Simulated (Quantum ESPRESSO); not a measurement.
# Bands by layer and vacuum level of the (100) face of wurtzite CdS (20-atom slab), part 5 of 5

Aim: the bands that angle-resolved photoemission would see on the (100) face of wurtzite CdS (20-atom slab), and the vacuum level. Spin–orbit coupling is left out of the bands unless a step names it.

Quantum ESPRESSO 7.5; DFT, PBEsol, plane waves, ultrasoft GBRV pseudopotentials, scalar-relativistic.

So far, gap on the k-mesh (eV): step 2 (self-consistent run) 1.24.

## Step 5: Bands by layer (continued)

Peaks of A(k,E) at the labelled points: for each region the eleven nearest the zero at most, each over 6 % of that point's highest, and the highest may be left out; weight and spread sum the levels within three half widths or 0.3 eV, so near peaks share levels. Peaks of the spectral function, the first 40 of 90 rows:

```
point  weight on  E (eV)  A (1/eV)  weight near the peak  rms spread of levels (eV)
    X      total   -4.13      9.28                     6                      0.125
    X      total   -3.53     7.131                     6                      0.255
    X      total   -3.33     7.029                     4                      0.122
    X      total   -2.73     8.558                     6                      0.167
    X      total   -2.49     7.472                     8                      0.293
    X      total   -2.09     6.761                     6                       0.31
    X      total   -1.47     11.71                     8                      0.158
    X      total   -0.97     8.322                     6                      0.186
    X        top   -3.95     2.037                 1.223                      0.144
    X        top   -3.31      1.74                 1.128                      0.227
    X        top   -2.85     1.428                 0.873                      0.178
    X        top   -2.47     1.118                 1.205                      0.314
    X        top   -2.07     1.279                  1.56                      0.295
    X        top   -1.69     2.672                 1.921                      0.235
    X        top   -0.87     2.383                 1.529                      0.152
    X     middle   -6.81     2.952                 2.299                      0.153
    X     middle   -4.21     2.388                 1.335                      0.118
    X     middle   -3.55     2.461                 1.331                      0.172
    X     middle   -2.69     2.847                 1.934                       0.15
    X     middle   -2.49     2.489                 2.403                      0.258
    X     middle   -2.09     1.596                 1.227                      0.209
    X     middle   -1.39     3.487                 2.205                      0.139
    Γ      total   -2.65     3.976                     4                      0.279
    Γ      total   -2.33     4.108                     4                      0.283
    Γ      total   -1.93     6.844                     5                      0.265
    Γ      total   -1.19     9.462                     8                      0.241
    Γ      total   -0.81     9.029                     9                      0.259
    Γ      total   -0.57     10.42                    10                      0.255
    Γ      total   -0.29     10.77                     9                      0.209
    Γ      total    1.23     2.704                     1                          0
    Γ      total    1.81     2.759                     1                          0
    Γ      total    2.45     3.111                     2                      0.177
    Γ      total    2.81     3.775                     3                      0.245
    Γ        top   -2.65     0.671                 0.783                        0.3
    Γ        top   -2.33       0.9                 0.716                      0.264
    Γ        top   -1.89     1.355                 1.141                      0.291
    Γ        top   -1.45      1.52                 1.321                      0.242
    Γ        top   -1.19     1.762                 1.403                      0.236
    Γ        top   -0.53     2.169                 1.686                      0.198
    Γ        top   -0.29     2.343                 2.182                      0.218
```

States with weight above 0.08 nearest the zero at X of the zone, within the window kept, -7.2 to 3.1 eV (levels that the program groups as degenerate share a row):

```
E (eV)  weight, total  weight, top  weight, middle
 -2.87           2.00         0.42            0.34
 -2.70           2.00         0.18            0.88
 -2.46           2.00         0.28            0.72
 -2.08           2.00         0.33            0.47
 -1.70           2.00         0.95            0.04
 -1.51           2.00         0.38            0.12
 -1.43           2.00         0.05            1.01
 -1.26           2.00         0.22            0.86
 -0.98           2.00         0.58            0.16
 -0.81           2.00         0.73            0.26
```

States with weight above 0.08 nearest the zero at Y of the zone, within the window kept, -7.2 to 3.1 eV (levels that the program groups as degenerate share a row):

```
E (eV)  weight, total  weight, top  weight, middle
 -2.47           2.00         0.67            0.07
 -1.49           4.00         0.40            1.59
 -1.42           2.00         0.30            0.33
 -1.26           2.00         0.31            0.61
 -1.25           2.00         0.60            0.24
 -0.97           2.00         0.36            0.30
 -0.88           2.00         0.47            0.55
 -0.69           2.00         0.22            0.82
 -0.37           2.00         0.75            0.10
 -0.35           2.00         0.64            0.23
```

States with weight above 0.08 nearest the zero at S of the zone, within the window kept, -7.2 to 3.1 eV (levels that the program groups as degenerate share a row):

```
E (eV)  weight, total  weight, top  weight, middle
 -1.98           2.00         0.13            0.70
 -1.97           2.00         0.18            1.09
 -1.64           2.00         0.25            0.35
 -1.60           2.00         0.40            0.30
 -1.43           2.00         0.59            0.52
 -1.40           2.00         0.16            0.66
 -1.36           2.00         0.10            0.67
 -1.32           2.00         0.52            0.36
 -1.26           2.00         0.84            0.21
 -0.99           2.00         0.86            0.08
```

## Step 6: Results

```
ionisation potential                                                          : 5.94 eV
electron affinity (Kohn–Sham)                                                 : 4.70 eV
Cd 4d centre of the filled part above −10 eV, from the plotted curve, middle  : -7.22 eV
Cd 4d centre of the filled part above −10 eV, from the plotted curve, layer 3 : -7.28 eV
Cd 4d centre of the filled part above −10 eV, from the plotted curve, layer 1 : -7.43 eV
```

The valence top of the (100) face of wurtzite CdS (20-atom slab) lies 5.94 eV below the vacuum and the lowest empty level 4.70 eV. Only the strongest levels a point were stored, too few to count surface states. At 21.2 eV the valence spectrum has its highest listed peak within 10.4 eV at 7.5 eV (Cd 4d). At 1486.7 eV the valence spectrum has its highest listed peak within 12.4 eV at 7.5 eV (Cd 4d). The shell named is the one with most of the intensity, cross sections included, not always the one with most states there. Semilocal functionals put filled localised shells such as Cd 4d too near the top of the filled states. Spin–orbit coupling is left out, which matters for the heavy atoms here. The affinity uses the Kohn–Sham gap, which is too small, so the true affinity is lower and the true ionisation potential usually higher.

Wall times in the study that this comes from, which may hold more runs than are used here (PBEsol, CdS, 20 atoms, cutoff 544.2 eV), on shared hosts:

| program | run | k-mesh | hardware | wall time |
| --- | --- | --- | --- | --- |
| Quantum ESPRESSO's pw.x | SCF | 6×4×1 | 8 MPI ranks of AMD EPYC 9B45 (Zen 5) | 1.8 min |
| Quantum ESPRESSO's pp.x and average.x | post-processing | 6×4×1 | 1 thread of AMD EPYC 9B45 (Zen 5) | 3.6 s |
| Quantum ESPRESSO's projwfc.x | projections | 6×4×1 | 8 MPI ranks of AMD EPYC 9B45 (Zen 5) | 2.6 s |
| Quantum ESPRESSO's pw.x | bands at fixed density | – | 8 MPI ranks of AMD EPYC 9B45 (Zen 5) | 5.6 min |

Each time is that of one step. Some steps read the files of earlier runs, which need not all be listed here.

[Logs are printed without paths, hosts, clocks, repeated set-up lines and the standing remarks that a program may print on its own settings, such as how far it seeks lower states.]

[Hosts, paths, dates, database ids (printed as entryN), source tags and the programs' standing remarks are cut or masked in the printed files.]

[Maps of the electrostatic potential energy from the unnamed code leave out the sawtooth potential of an applied field or a dipole correction, so their vacuum need not be flat; work functions include it.]
